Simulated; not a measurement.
The crystal is LiGaO2 (Pna2_1).

It takes space group Pna2_1 (No. 33, orthorhombic). The conventional cell has a = 5.395 Å, b = 6.367 Å, c = 5.005 Å, α = 90.00°, β = 90.00°, γ = 90.00°. Nearest to Li lie 4 O at 1.92 to 2.02 Å. Nearest to Ga lie 4 O at 1.83 to 1.85 Å. Nearest to O lie 2 Ga at 1.84 to 1.85 Å and 2 Li at 1.97 to 2.02 Å. Nearest to O lie 2 Ga at 1.83 to 1.85 Å and 2 Li at 1.92 to 2.02 Å. Farther neighbours and most contacts between anions are not listed.

```xyz
16
Lattice="5.3950 0.0000 0.0000 0.0000 6.3670 0.0000 0.0000 0.0000 5.0050" Properties=species:S:1:pos:R:3 pbc="T T T"
Li    2.2551    0.8150    2.5526
Li    3.1399    5.5520    0.0500
Li    0.4424    3.9985    0.0500
Li    4.9526    2.3685    2.5526
Ga    0.4438    0.8040    0.0000
Ga    4.9512    5.5630    2.5025
Ga    2.2537    3.9875    2.5025
Ga    3.1413    2.3795    0.0000
O     0.3679    0.7112    1.8493
O     5.0271    5.6558    4.3518
O     2.3296    3.8947    4.3518
O     3.0654    2.4723    1.8493
O     2.1952    0.8761    4.4730
O     3.1998    5.4909    1.9705
O     0.5023    4.0596    1.9705
O     4.8927    2.3074    4.4730
```

The cell and positions come from the Crystallography Open Database and are kept as given unless a step says otherwise.

Gaps computed with an electronic-structure code without a self-energy: LDA 3.36 eV, LDA+SOC 3.36 eV, HSE06 5.17 eV and PBE0 5.89 eV. The mean ε∞ by LDA perturbation theory is 3.31.

Estimate the G0W0@LDA gap with 4×2×4 mesh, 942 empty bands, screening to 180 eV, PAW set soft_1 files.

About 5.61 eV: on its mesh the run moves the gap from 3.36 eV by +2.25 eV. Among the scalar-relativistic levels given, PBE0 is nearest (+0.28 eV). One-shot corrections scale roughly with one over ε∞, here 0.30. Bands and cutoff are finite, so the gap is not at the basis limit. The miss can reach some tenths of an eV and take either sign; the mesh is an error of its own. The 4×2×4 mesh is coarse for this cell (its supercell is 13 Å along the shortest edge). The RPA ε∞ on it, from the LDA start, is 3.19, 3.24 and 3.27; such meshes misread the long-range screening, most where the gap is narrow. The many-body steps are scalar-relativistic: spin-orbit coupling is not in them.

Wall times in the study that this comes from, which may hold more runs than are used here (LiGaO2, 16 atoms), all on 1 × NVIDIA H100 80GB HBM3 (shared by up to 6 runs) with 3 threads of AMD EPYC 7R13 (Zen 3), shared host:

| run | level | k-mesh | cutoff | empty bands | screening cutoff | frequencies | runs | wall time |
| --- | --- | --- | --- | --- | --- | --- | --- | --- |
| SCF and bands | LDA | 4×4×6 | 420 eV | – | – | – | 1 | 14 s |
| G0W0 | LDA | 2×2×2 to 4×2×4 | 420 eV to 1020 eV | 154 to 1397 | 54 eV to 234 eV | contour deformation; plasmon pole | 7 | 15 s to 7.9 min each |
| SCF and bands | HSE06 | 4×2×4 | 420 eV | – | – | – | 1 | 55 s |
| SCF and bands | r2SCAN | 4×4×6 | 500 eV | – | – | – | 1 | 16 s |
| SCF and bands | LDA, spin-orbit | 4×4×6 | 420 eV | – | – | – | 1 | 16 s |
| G0W0 | HSE06 | 4×2×4 | 420 eV | 942 | 180 eV | contour deformation | 1 | 5.4 min |
| SCF and optical response | LDA | 4×4×6 | 420 eV | – | – | – | 1 | 90 s |
| dielectric response | LDA | 4×4×4 | 420 eV | – | – | – | 1 | 51 s |
| G0W0 | r2SCANh | 2×2×2 | 500 eV | 390 | 100 eV | contour deformation | 1 | 69 s |
| SCF and bands | PBE0 | 4×2×4 | 420 eV | – | – | – | 1 | 61 s |
| G0W0 | r2SCAN | 4×2×4 | 500 eV | 942 | 180 eV | contour deformation | 1 | 2.6 min |

[Paths, hosts, dates, memory and timing lines, banners, echoed tables and standing remarks are left out of the program output.]

[Logs are printed without paths, hosts, clocks, repeated set-up lines and the standing remarks that a program may print on its own settings, such as how far it seeks lower states.]

[Runs of the session that timed out or met a known fault of the program may be left out.]

[Cells called generated may have been cut or substituted from an entry of the Crystallography Open Database or the Materials Project.]

[Hosts, paths, dates, database ids (printed as entryN), source tags and the programs' standing remarks are cut or masked in the printed files.]
